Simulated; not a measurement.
# Si_O in MgO (Fm-3m), charge +1, part 2 of 2

One charge state (+1) of a substitutional impurity in MgO (Fm-3m), run in a cell of 54 host atoms with 1 O taken out and 1 Si put in.

Plane-wave PAW DFT, r2SCAN; relaxation and single points of a defect supercell at fixed charge in a uniform background.

So far: The starting structure; Relaxing the atoms, r2SCAN.

## 3. Single point on the relaxed structure

Level of this step: plane-wave PAW DFT, r2SCAN; single point of a charged defect supercell on the structure relaxed with r2SCAN; PAW set soft_1.

Defect states can disperse in a cell of this size, so the energy is taken again at a 2×2×2 shifted mesh, on the relaxed structure. This run also reports how far each state near the gap is spread, and the spin density at the nuclei.

The sampling is now a 2×2×2 shifted mesh.

The input, qp1_M1.point/input.yaml:

```yaml
crystal:
  checkpoint: "../qp1_M1.relax.run"
  host: checkpoint
total_charge: 1
basis:
  ecutwfc: 500
  xc_grid: 2
hamiltonian:
  xc: r2scan
  pseudopotentials: { kind: paw, paw: { folder: soft_1 } }
kpoints:
  mp_grid: { grid: [2, 2, 2], shift: [0.5, 0.5, 0.5] }
magnetization:
  spin_polarized: true
  initial_magnetization: 1
  spin_locking: { lock_magnetization: hard }
scf:
  occupations: { method: fermi_dirac, width: 0.01 }
  max_iter: 100
output:
  forces: true
  eigenvalues: true
  charged_corrections:
    epsilon: 3.24
    static_epsilon: 10.37
    defect_position: [0.5, 0.5, 0.5]
  eigenstates: { localisation: true }
  populations: true
  efg: {}
checkpoint:
  read: "../qp1_M1.relax.run"
  write: "../qp1_M1.point.run"
  compress: false
  write_wavefunctions: false
  write_every: 100000
```

On the command line:

```
$ dft run input.yaml --threads 4 --pin off --max-ram 15073MiB --backend cpu --events-out ev --progress --plain --runs-dir out
```

Numbers of over 12 decimals in the logs are rounded to 6 here.

The program printed:

```text
[...]
crystal.checkpoint: the structure is that of <dir>, a `relax` run, at its step 7: its result, under r2scan at a charge of 1 e; 54 atoms read, 0 with a starting moment; crystal.structure_sha256 for this input is
[...]
Crystal: 54 atoms, lattice volume = 502.776 Å³
Basis set: ecut = 500 eV, 12675 PW (Γ), exchange–correlation on 144×144×144 points (8 copies of the dense FFT grid, shifted against one another)
Bands: 269, of which v1, the nominal top of the filled ones, is band 215 counted from 1 (214 counted from 0)
Symmetry: 1 space group operations
[...]
k-points: 4 of 8 (time reversal used)
[...]
Stability of the state it starts from, as read at its close in the collinear treatment: not read, because the mixer in use, unlike msr1, does not test its closes by its own steps (another_mixer); its run was given moments
Starting moments: Σ|m| = 1 μB on 54 of 54 sites; this step starts from the density that it was given
[...]
SCF iter  13: F=-67523.965005 eV  HF=-67523.965005 eV  |F-HF|=1.30e-9  |Δ(HF+E_count)|=   8.38e-8  Δρ=3.83e-7 (↑3.83e-7 ↓3.00e-7)  dr2=1.04e-9  dr2_τ=1.98e-11  dr2_m=1.68e-10  M=1.000 μB ∫|m|=2.258 μB  ethr=1.18e-12  ⟨swp⟩=6.0  Hψ=7203  notcnv=0
SCF 1 converged in 13 iterations: F = -67523.965005 eV  dr2 = 1.04e-9
[...]
this state was not tested for a lower state beside it, because the mixer in use, unlike msr1, does not test its closes by its own steps (another_mixer; see scf.mixing.algorithm and scf.lower_state_search)
SCF converged after 13 iterations
Magnetization: 1.0000 μB (215.0000 up, 214.0000 down)
Absolute magnetization: 2.2564 μB (∫|ρ↑−ρ↓|, with the PAW one-centre terms)
[...]
Per-site moments (μB) at R_I (Å): [(-3.727643515802076e-6, 0.844951), (0.000456197, 0.864598), (0.00102845, 0.858048), [... 51 left out ...]
Free energy (F): -67523.965005 eV
[...]
Internal energy: -67523.965005 eV  (E = F + TS)
E sigma→0 (E₀):  -67523.965005 eV
Fermi energy:    10.521032 (↑ 10.494880, ↓ 10.581663) eV
[...]
--- Forces (eV/Å), atoms counted from 1 ---
  atom   1  Mg     0.00241095     0.00027448     0.00091788
  atom   2  O      0.00400064     0.00518132    -0.00687769
  [... 21 atoms left out ...]
  atom  24  O     -0.01616778    -0.00082101     0.00719041
  [... 3 atoms left out ...]
  atom  28  Si     0.00023487    -0.00290062    -0.00282576
  atom  29  Mg     0.08425268     0.08000808    -0.02037124
  [... 2 atoms left out ...]
  atom  32  O      0.01503014     0.00354863    -0.00723163
  atom  33  Mg     0.02448574    -0.02316575     0.08603609
  [... 1 atom left out ...]
  atom  35  Mg     0.02572097    -0.02406065    -0.07770600
  [... 8 atoms left out ...]
  atom  44  O      0.00315086     0.01589501    -0.00723364
  atom  45  Mg    -0.02336515     0.02634079     0.08388684
  [... 1 atom left out ...]
  atom  47  Mg    -0.01694397     0.02128446    -0.08453619
  [... 3 atoms left out ...]
  atom  51  Mg    -0.08187214    -0.08381187     0.02067463
  [... 3 atoms left out ...]
  max |Σ_I F_I| component: 4.47e-2 eV/Å
--- PAW observables at the nuclei: V_zz in 10²¹ V/m², potentials from the cell's mean, atoms counted from 1 ---
  [... 46 lines on atoms farther from the defect left out ...]
  atom  24  O  V_zz =    -0.837563   η = 0.8417   by run symmetry: allowed
            electrostatic potential = -624.485901 V   contact ρ = 2153.853594 e/Å³   contact ρ_s (e/Å³): all electrons -0.026984, valence -0.028473
  [... 6 lines on atoms farther from the defect left out ...]
  atom  28  Si V_zz =    -1.279349   η = 0.9873   by run symmetry: allowed
[...]
atom  29  Mg V_zz =    -1.754082   η = 0.0018   by run symmetry: allowed
[...]
atom  32  O  V_zz =    -0.838507   η = 0.8389   by run symmetry: allowed
[...]
atom  33  Mg V_zz =    -1.636769   η = 0.0167   by run symmetry: allowed
[...]
atom  35  Mg V_zz =    -1.638187   η = 0.0163   by run symmetry: allowed
[...]
atom  44  O  V_zz =    -0.836228   η = 0.8437   by run symmetry: allowed
[...]
atom  45  Mg V_zz =    -1.641609   η = 0.0178   by run symmetry: allowed
[...]
atom  47  Mg V_zz =    -1.641866   η = 0.0160   by run symmetry: allowed
[...]
atom  51  Mg V_zz =    -1.757991   η = 0.0024   by run symmetry: allowed
[...]
--- Charged-cell corrections in eV (Makov–Payne, q = +1.000 e, ε = 3.240 of the electrons, 10.370 with the ions) ---
[...]
E_corr1          = +0.807157  (monopole, q²α_M/2εL)
  F Makov-Payne    = n/a  (the rows are of the electrons' constant alone; dft place-levels tells what screens the charge)
[...]
--- Band table (eV; the first three rows and the last of 8) ---
[...]
[... further k-points left out ...]
--- Löwdin populations: 54 sites ---
  site symbol       q [e]    m [muB]
     0     Mg      8.4166    -0.0000
     1      O      7.4188     0.0005
  [... 21 atoms left out ...]
    23      O      7.3906    -0.0006
  [... 3 atoms left out ...]
    27     Si      5.0811     0.7721
    28     Mg      8.4273    -0.0156
  [... 2 atoms left out ...]
    31      O      7.3906    -0.0006
    32     Mg      8.4261     0.0084
  [... 1 atom left out ...]
    34     Mg      8.4261     0.0084
  [... 8 atoms left out ...]
    43      O      7.3906    -0.0006
    44     Mg      8.4261     0.0084
  [... 1 atom left out ...]
    46     Mg      8.4261     0.0084
  [... 3 atoms left out ...]
    50     Mg      8.4273    -0.0156
  [... 3 atoms left out ...]
  spilling = 0.008494 (of n_electrons = 429.000000)
```

Elapsed: 3.5 min, on 4 threads of Arm Neoverse V1, shared host; peak memory 3.8 GiB; 14 min of CPU time.

Under r2SCAN at a 2×2×2 shifted mesh the largest force component on this structure is 0.09 eV/Å.

From eigenstates.tsv, first k-point; energies on the run's zero. The participation number counts the atoms that a state is spread over, of 54; bands count from 0.

```
spin  band  energy (eV)  occupation  participation  largest share on  share
down   208        7.476        1.00           28.2               O20   0.05
down   209        7.522        1.00           23.6                O2   0.07
down   210        7.531        1.00           20.8               O54   0.08
down   211        7.733        1.00           26.5                O4   0.06
down   212        7.743        1.00           27.1               O36   0.05
down   213        9.920        1.00            4.6              Si28   0.43
down   214       11.460        0.00            4.2              Si28   0.47
down   215       11.586        0.00            4.1              Si28   0.47
down   216       14.295        0.00           53.1                O6   0.02
down   217       16.050        0.00           51.7              Si28   0.03
down   218       16.442        0.00           44.2              Si28   0.06
  up   209        7.503        1.00           22.0               O54   0.08
  up   210        7.511        1.00           20.9                O2   0.08
  up   211        7.718        1.00           26.2                O8   0.06
  up   212        7.722        1.00           26.4                O4   0.06
  up   213        9.706        1.00            4.7              Si28   0.43
  up   214        9.867        1.00            4.7              Si28   0.42
  up   215       11.376        0.00            4.1              Si28   0.47
  up   216       14.280        0.00           53.0                O6   0.02
  up   217       16.002        0.00           47.7              Si28   0.05
  up   218       16.311        0.00           31.6              Si28   0.11
  up   219       16.434        0.00           24.0              Si28   0.13
```

Under r2SCAN at the first k-point of a 2×2×2 shifted mesh, the highest filled state is spin down, spread over 5 of 54 atoms, and the lowest empty one, 1.46 eV above it, is spin up, spread over 4 of 54 atoms.

Valence electrons by atom (Löwdin), nearest atoms first, with the excess over far atoms of the same element, which can also hold differences between inequivalent host sites (the log counts sites from 0):

```csv
atom,distance from the centre (Å),electrons,excess
Si28,0.01,5.081,-
Mg45,2.34,8.426,-0.005
Mg47,2.35,8.426,-0.005
Mg29,2.35,8.427,-0.004
Mg33,2.35,8.426,-0.005
Mg51,2.35,8.427,-0.004
Mg35,2.36,8.426,-0.005
O44,2.99,7.391,-0.032
```

The largest moments in the atoms' spheres: Si28 0.29, O40 0.06, O16 0.06, O30 0.06, O26 0.06, Mg51 -0.02 μB.

From the caveats of place-levels on the r2SCAN run of this state at a 2×2×2 shifted mesh, each cut to its opening words:

- charge +1 (1 μB): its alignment with the host at atomic sites is doubtful: the cell is too small to show whether the defect's potential has decayed: take a larger one
- charge +1 (1 μB): flagged: stability check not made

## 4. Summary of results

| Property | Result |
| --- | --- |
| charge | +1 |
| total moment | 1.00 μB, locked in the input |
| energy over the lowest state of this charge, uncorrected | 0.22 eV |
| energy gained in the first finished relaxation of this state as set up | 5.11 eV, from the randomly displaced start |
| largest displacement from the ideal sites | 0.25 Å |
| neighbours of Si28 | Mg 2.35, Mg 2.35, Mg 2.35, Mg 2.35, Mg 2.35, Mg 2.35 Å |
| correction by place-levels, image charge and alignment (r2SCAN) | 0.47 eV |
| move of Si28 off its site | 0.00 Å |
| highest filled state at the first k-point | spin down, spread over 5 of 54 atoms |
| lowest empty state at the first k-point | 1.46 eV above it, spin up, spread over 4 of 54 atoms |

What this shows: At charge +1 the cell relaxes by 5.11 eV from its start (a figure that depends in part on that start) in its first finished relaxation; after the last one (r2SCAN) atoms stand up to 0.25 Å from the ideal sites; at the first k-point the highest filled state is spread over 5 of 54 atoms and the lowest empty one lies 1.46 eV above it. place-levels (r2SCAN) holds charge +1 at 3 μB (lowest) and 1 μB (0.22 eV over the lowest), and puts (+1/0) at 3.00 eV above the valence top, with a gap of 5.68 eV. Another run of this charge, with another spin or start, lies 0.22 eV lower under r2SCAN at a 2×2×2 shifted mesh, so this is not the ground state. The energy fell by 5.110 eV from the randomly displaced start; against the sites as typed, Mg51 ends farthest off, by 0.25 Å, once the mean shift is taken out. Keep in mind: the images are only 8.9 Å apart; r2SCAN makes the gap too small and tends to spread out bound carriers.

[Logs are printed without paths, hosts, clocks, repeated set-up lines and the standing remarks that a program may print on its own settings, such as how far it seeks lower states.]

[Hosts, paths, dates, database ids (printed as entryN), source tags and the programs' standing remarks are cut or masked in the printed files.]

[A defect's name tells the site on which it was built; relaxed atoms can leave that site.]

[For some hosts the program warned that the k-mesh of the response run may be too coarse for force constants and the static dielectric constant; such warnings are not shown here.]
